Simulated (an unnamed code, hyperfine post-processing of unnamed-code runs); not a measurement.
# Muon sites in MgSe

Wanted: stable muon positions in MgSe, their energies and their couplings to electrons and nuclei. The muon is a hydrogen atom in the runs.

Calculated with the unnamed code; DFT, PBE, plane-wave PAW, PAW set soft_1, spin-polarised where the cell is neutral, scalar-relativistic.

This is a report of a sequence of runs, with most program output left out.

The database entry behind the starting cell differs from later determinations by our own check (0.1 to 0.3 % short, probably kX units), so it need not match the best structure at ambient conditions.

**1. The structure**

The cell holds 17 atoms: 8 Se, 8 Mg and 1 H. Its edges and angles: a = 7.709 Å, b = 7.709 Å, c = 7.709 Å, α = 90.0°, β = 120.0°, γ = 120.0°. It derives from MgSe. Nearest the centre at fractional (0.265, 0.134, 0.386): H17 at 0.00 Å, Se3 at 2.29 Å, Mg9 at 2.30 Å, Mg13 at 2.33 Å, Se4 at 2.34 Å, Mg15 at 2.39 Å, Se2 at 2.40 Å, Se6 at 2.42 Å. The cell carries charge +1.

**2. Start at (0.265, 0.134, 0.386), cell charge +1**

The muon is put into a void, 2.29 Å from the nearest atom. The cell has one electron fewer, as for a bare positive muon.

Input file input.yaml:

```yaml
crystal:
  lattice:
    - [0.0, 5.451, -5.451]
    - [5.451, -5.451, 0.0]
    - [-5.451, -5.451, 0.0]
  atoms:
    - { symbol: Se, position: [0.0, 0.25, 0.75] }
    - { symbol: Se, position: [0.0, 0.25, 0.25] }
    - { symbol: Se, position: [0.5, 0.25, 0.75] }
    - { symbol: Se, position: [0.5, 0.25, 0.25] }
    - { symbol: Se, position: [0.0, 0.75, 0.75] }
    - { symbol: Se, position: [0.0, 0.75, 0.25] }
    - { symbol: Se, position: [0.5, 0.75, 0.75] }
    - { symbol: Se, position: [0.5, 0.75, 0.25] }
    - { symbol: Mg, position: [0.5, 0.5, 0.5] }
    - { symbol: Mg, position: [0.5, 0.5, 0.0] }
    - { symbol: Mg, position: [0.0, 0.5, 0.5] }
    - { symbol: Mg, position: [0.0, 0.5, 0.0] }
    - { symbol: Mg, position: [0.5, 0.0, 0.5] }
    - { symbol: Mg, position: [0.5, 0.0, 0.0] }
    - { symbol: Mg, position: [0.0, 0.0, 0.5] }
    - { symbol: Mg, position: [0.0, 0.0, 0.0] }
    - { symbol: H, position: [0.26454, 0.1341, 0.3858] }
total_charge: 1
kpoints:
  mp_grid: { grid: [2, 2, 2] }
scf:
  lower_state_search: "off"
  occupations: { method: fermi_dirac, width: 0.02 }
hamiltonian:
  xc: pbe
  pseudopotentials: { kind: paw, paw: { folder: soft_1 } }
output:
  forces: true
# [... lines on directions and stored grids left out ...]
relax:
  f_tol: 0.03
  max_steps: 35
```

On the command line:

```console
> dft run input.yaml --threads 4 --pin off --max-ram 8192MiB --backend cpu --events-out ev --progress --plain --runs-dir out
```

Elapsed: 58 s, on 4 threads of Arm Neoverse V1, shared host; peak memory 1.1 GiB.

Step by step:

```tsv
step	energy less that of the first step (eV)	largest force component (eV/Å)
1	0.0000	0.3498
2	-0.1552	0.6780
3	-0.4047	0.9818
4	-0.7423	0.7988
5	-0.9120	1.1123
6	-1.0344	0.1677
7	-1.0531	0.1307
8	-1.0771	0.0655
9	-1.0940	0.0556
10	-1.1007	0.1060
11	-1.1042	0.0541
12	-1.1050	0.0035
```

The atoms that moved most (Å):

```tsv
atom	dx	dy	dz	length
H17	-0.166	-0.147	-1.208	1.228
Mg9	0.191	-0.111	0.075	0.233
Mg13	-0.110	0.190	0.075	0.232
Se3	0.071	0.070	0.077	0.126
Mg15	0.021	0.019	0.109	0.113
Mg10	0.034	-0.065	0.075	0.105
Mg14	-0.064	0.033	0.075	0.104
Se2	0.026	-0.012	0.097	0.101
```

Final coordinates:

```xyz
17
Lattice="0.0000 5.4510 -5.4510 5.4510 -5.4510 0.0000 -5.4510 -5.4510 0.0000" Properties=species:S:1:pos:R:3 pbc="T T T"
Se   -2.7364   -5.4263    0.0540
Se    0.0263   -2.7377    0.0969
Se   -2.6541   -2.6554   -2.6488
Se   -0.0437   -0.0448   -2.6501
Se    0.0259   -8.1886    0.0540
Se    2.7145   -5.4258    0.0970
Se   -0.0112   -5.4634   -2.6501
Se    2.7706   -2.6816   -2.6498
Mg    0.1909   -2.8366   -2.6503
Mg    2.7597   -0.0648   -2.6503
Mg   -0.0095   -5.4617    0.0786
Mg    2.7463   -2.7059    0.0427
Mg   -2.8355    0.1898   -2.6503
Mg   -0.0635    2.7585   -2.6503
Mg   -2.7049   -2.7061    0.1092
Mg   -0.0093   -0.0105    0.0719
H    -1.5380   -1.5390   -2.6502
```

Nearest to the muon at the end: Se 1.58 Å, Se 2.11 Å, Mg 2.16 Å, Mg 2.16 Å, Mg 3.21 Å, Mg 3.22 Å. The second moment of the nuclear dipoles gives a zero-field width Δ of 0.031 μs⁻¹, carried by rare isotopes, so the decay isn't the Gaussian Kubo-Toyabe form.

**3. Start at (0.265, 0.134, 0.386), neutral cell**

The muon is put into a void, 2.29 Å from the nearest atom. The cell keeps the electron, as for muonium.

input.yaml, as its differences from that of step 2:

```diff
@@ -22,4 +22,5 @@
     - { symbol: Mg, position: [0.0, 0.0, 0.0] }
-    - { symbol: H, position: [0.26454, 0.1341, 0.3858] }
-total_charge: 1
+    - { symbol: H, position: [0.26454, 0.1341, 0.3858], spin: 0.8 }
+magnetization:
+  spin_polarized: true
 kpoints:
```

It took 4.8 min on 4 threads; peak memory 1.4 GiB.

Step by step:

```tsv
step	energy less that of the first step (eV)	largest force component (eV/Å)
1	0.0000	0.2541
2	-0.0512	0.1181
3	-0.0607	0.0250
4	-0.0618	0.0099
5	-0.0622	0.0049
6	-0.0622	0.0041
7	-0.0622	0.0025
8	-0.0625	0.0177
9	-0.1285	0.3479
10	-0.2665	0.6478
11	-0.4321	0.5451
12	-0.5613	0.3994
13	-0.6331	0.2230
14	-0.6738	0.0649
15	-0.6790	0.0178
```

The atoms that moved most (Å):

```tsv
atom	dx	dy	dz	length
H17	0.017	0.034	-1.207	1.208
Se4	0.213	0.212	0.077	0.310
Se3	-0.210	-0.211	0.079	0.308
Mg10	0.099	-0.103	0.074	0.161
Mg14	-0.103	0.099	0.071	0.160
Se1	0.042	-0.043	0.137	0.150
Se5	-0.042	0.041	0.137	0.149
Mg12	-0.038	-0.038	0.103	0.116
```

The relaxed structure:

```xyz
17
Lattice="0.0000 5.4510 -5.4510 5.4510 -5.4510 0.0000 -5.4510 -5.4510 0.0000" Properties=species:S:1:pos:R:3 pbc="T T T"
Se   -2.6836   -5.4945    0.1373
Se   -0.0420   -2.6849    0.0138
Se   -2.9359   -2.9367   -2.6465
Se    0.2131    0.2116   -2.6488
Se   -0.0422   -8.1360    0.1370
Se    2.7672   -5.4940    0.0134
Se    0.0270   -5.4248   -2.6506
Se    2.6931   -2.7585   -2.6499
Mg   -0.0245   -2.7101   -2.6505
Mg    2.8247   -0.1029   -2.6514
Mg    0.0356   -5.4156    0.1036
Mg    2.6874   -2.7638    0.1032
Mg   -2.7071   -0.0269   -2.6515
Mg   -0.1034    2.8246   -2.6543
Mg   -2.7653   -2.7672    0.0513
Mg    0.0395    0.0375    0.0467
H    -1.3555   -1.3580   -2.6489
```

Nearest to the muon at the end: Mg 1.90 Å, Mg 1.90 Å, Se 2.22 Å, Se 2.23 Å, Se 3.25 Å, Se 3.25 Å. The cell's moment is 0.00 μB: the start moment was lost and the run ended unpolarised, so it gives no muonium coupling; whether a polarised solution lies lower at this site wasn't tested.

**4. Start at (-0.219, 0.175, 0.525), cell charge +1**

The muon is put 1.51 Å from its nearest atom, a rough guess at a bonding site. The cell has one electron fewer, as for a bare positive muon.

input.yaml, as its differences from that of step 3:

```diff
@@ -22,5 +22,4 @@
     - { symbol: Mg, position: [0.0, 0.0, 0.0] }
-    - { symbol: H, position: [0.26454, 0.1341, 0.3858], spin: 0.8 }
-magnetization:
-  spin_polarized: true
+    - { symbol: H, position: [-0.21877, 0.17494, 0.52481] }
+total_charge: 1
 kpoints:
@@ -35,3 +34,2 @@
   forces: true
-# [... lines on directions and stored grids left out ...]
 relax:
```

It took 30 s on 4 threads; peak memory 1.1 GiB; 1.9 min of CPU time.

Relaxation path:

```tsv
step	energy less that of the first step (eV)	largest force component (eV/Å)
1	0.0000	2.2244
2	-0.4587	0.6561
3	-0.6005	0.1619
4	-0.6233	0.3270
5	-0.6416	0.1396
6	-0.6453	0.0431
7	-0.6474	0.0401
8	-0.6506	0.0105
```

The atoms that moved most (Å):

```tsv
atom	dx	dy	dz	length
H17	0.329	-0.414	-0.024	0.529
Mg13	-0.136	0.025	0.182	0.229
Mg11	0.160	0.025	-0.115	0.198
Mg16	-0.097	0.026	0.029	0.104
Se4	-0.069	0.026	-0.048	0.088
Mg10	0.008	0.026	-0.074	0.079
Se1	0.034	0.026	0.056	0.071
Se8	-0.042	0.046	0.014	0.064
```

Nearest to the muon at the end: Se 1.57 Å, Se 2.13 Å, Mg 2.16 Å, Mg 2.16 Å, Mg 3.21 Å, Mg 3.21 Å. The second moment of the nuclear dipoles gives a zero-field width Δ of 0.031 μs⁻¹, carried by rare isotopes, so the decay isn't the Gaussian Kubo-Toyabe form.

**5. Start at (-0.214, 0.245, 0.535), neutral cell**

The electron is added to the relaxed positive state, to see whether it binds there.

Input file input.yaml:

```yaml
crystal:
  lattice:
    - [0.0, 5.451, -5.451]
    - [5.451, -5.451, 0.0]
    - [-5.451, -5.451, 0.0]
  atoms:
    - { symbol: Se, position: [-0.0103453045, 0.2456113191, 0.7393101863] }
    - { symbol: Se, position: [0.0036332724, 0.2469296473, 0.2483946356] }
    - { symbol: Se, position: [0.4973756524, 0.2442926646, 0.751903305] }
    - { symbol: Se, position: [0.5087339676, 0.2456128992, 0.2583451554] }
    - { symbol: Se, position: [0.0035933359, 0.7505124481, 0.7519260123] }
    - { symbol: Se, position: [-0.0066770626, 0.7455307567, 0.2429665508] }
    - { symbol: Se, position: [0.5032034605, 0.7457035163, 0.7528086385] }
    - { symbol: Se, position: [0.497350267, 0.7406607297, 0.2483272514] }
    - { symbol: Mg, position: [0.5031425307, 0.495309592, 0.5024976642] }
    - { symbol: Mg, position: [0.5135565769, 0.5051018072, 0.0036324326] }
    - { symbol: Mg, position: [0.0210986154, 0.5229274019, 0.4936219759] }
    - { symbol: Mg, position: [-0.0017489871, 0.4986328401, 0.0009947562] }
    - { symbol: Mg, position: [0.4666034651, -0.0315221103, 0.4935109739] }
    - { symbol: Mg, position: [0.5032490083, -0.0040617561, 0.0032010549] }
    - { symbol: Mg, position: [-0.0017102786, -0.0075608679, 0.4948184671] }
    - { symbol: Mg, position: [-0.0053745788, -0.0139396215, 0.0037770321] }
    - { symbol: H, position: [-0.2144539405, 0.2451987335, 0.5347739079], spin: 0.8 }
magnetization:
  spin_polarized: true
kpoints:
  mp_grid: { grid: [2, 2, 2] }
scf:
  lower_state_search: "off"
  occupations: { method: fermi_dirac, width: 0.02 }
hamiltonian:
  xc: pbe
  pseudopotentials: { kind: paw, paw: { folder: soft_1 } }
output:
  forces: true
# [... lines on directions and stored grids left out ...]
relax:
  f_tol: 0.03
  max_steps: 35
```

The job ended after 95 s (4 threads; peak memory 1.4 GiB).

Step by step:

```tsv
step	energy less that of the first step (eV)	largest force component (eV/Å)
1	0.0000	0.8141
2	-0.1268	0.6418
3	-0.3426	0.4594
4	-0.3781	0.6489
5	-0.4597	0.2027
6	-0.4891	0.0856
7	-0.4929	0.0137
```

The atoms that moved most (Å):

```tsv
atom	dx	dy	dz	length
Se1	-0.280	0.000	-0.280	0.396
Se4	0.250	0.000	0.251	0.354
H17	0.182	-0.004	0.182	0.258
Mg11	-0.212	0.001	0.129	0.248
Mg13	0.128	0.001	-0.213	0.248
Se5	-0.068	0.081	0.052	0.118
Se8	0.053	-0.081	-0.068	0.118
Se3	0.052	0.081	-0.068	0.118
```

Final coordinates:

```cif
data_structure
_symmetry_space_group_name_H-M 'P 1'
_symmetry_Int_Tables_number 1
_cell_length_a 7.7089
_cell_length_b 7.7089
_cell_length_c 7.7089
_cell_angle_alpha 90.000
_cell_angle_beta 120.000
_cell_angle_gamma 120.000
_cell_volume 323.94
loop_
_atom_site_label
_atom_site_type_symbol
_atom_site_fract_x
_atom_site_fract_y
_atom_site_fract_z
_atom_site_occupancy
Se1 Se 0.04096 0.24558 0.79059 1
Se2 Se 0.99397 0.24324 0.25715 1
Se3 Se 0.50987 0.24793 0.74593 1
Se4 Se 0.46276 0.24559 0.21239 1
Se5 Se 0.99397 0.73202 0.74593 1
Se6 Se 0.00706 0.74559 0.25668 1
Se7 Se 0.49639 0.74558 0.74601 1
Se8 Se 0.50987 0.75915 0.25715 1
Mg9 Mg 0.49423 0.49323 0.49150 1
Mg10 Mg 0.52056 0.51443 0.00134 1
Mg11 Mg 0.99747 0.49152 0.50116 1
Mg12 Mg 0.00963 0.49318 0.00685 1
Mg13 Mg 0.50561 0.99965 0.50117 1
Mg14 Mg 0.49423 0.99794 0.99621 1
Mg15 Mg 0.00963 0.99799 0.51166 1
Mg16 Mg 0.98287 0.97674 0.00133 1
H17 H 0.75213 0.24559 0.50176 1
```

Nearest to the muon at the end: Mg 1.90 Å, Mg 1.90 Å, Se 2.23 Å, Se 2.23 Å, Se 3.25 Å, Se 3.25 Å. The cell's moment is 0.00 μB: the start moment was lost and the run ended unpolarised, so it gives no muonium coupling; whether a polarised solution lies lower at this site wasn't tested.

**6. The sites together**

```tsv
start	cell charge	energy above the lowest of this charge (eV)	nearest atoms (Å)	A_iso (MHz)	Δ (μs⁻¹)
1	+1	0.00	Se 1.58, Se 2.11	-	0.031
1	0	0.00	Mg 1.90, Mg 1.90	-	-
2	+1	0.00	Se 1.57, Se 2.13	-	0.031
2	0	0.00	Mg 1.90, Mg 1.90	-	-
```

**7. What came out**

```
lowest site found, positive muon : Se 1.58, Se 2.11 Å; Δ 0.031 μs⁻¹
lowest site found, neutral cell  : Mg 1.90, Mg 1.90 Å; no coupling read
```

**Reading.** The positive muon binds to one Se at 1.58 Å. In zero field the polarisation of the positive muon would relax on a scale of 1/Δ = 32 μs. Two starts end with the same nearest neighbours, probably on sites alike in the crystal; the cell's shape and the force tolerance can still part their energies a little. Only a few starting points were tried, so a lower site may exist. The muon is held at rest: its zero-point motion, several tenths of an eV, can reorder sites and changes contact couplings. A charged cell sits in a uniform background, and the muon's images lie only 7.7 Å apart, which can shift site energies by tenths of an eV. Semilocal functionals tend to spread the electron of a neutral centre too far.

[Logs are printed without paths, hosts, clocks, repeated set-up lines and the standing remarks that a program may print on its own settings, such as how far it seeks lower states.]

[Hosts, paths, dates, database ids (printed as entryN), source tags and the programs' standing remarks are cut or masked in the printed files.]
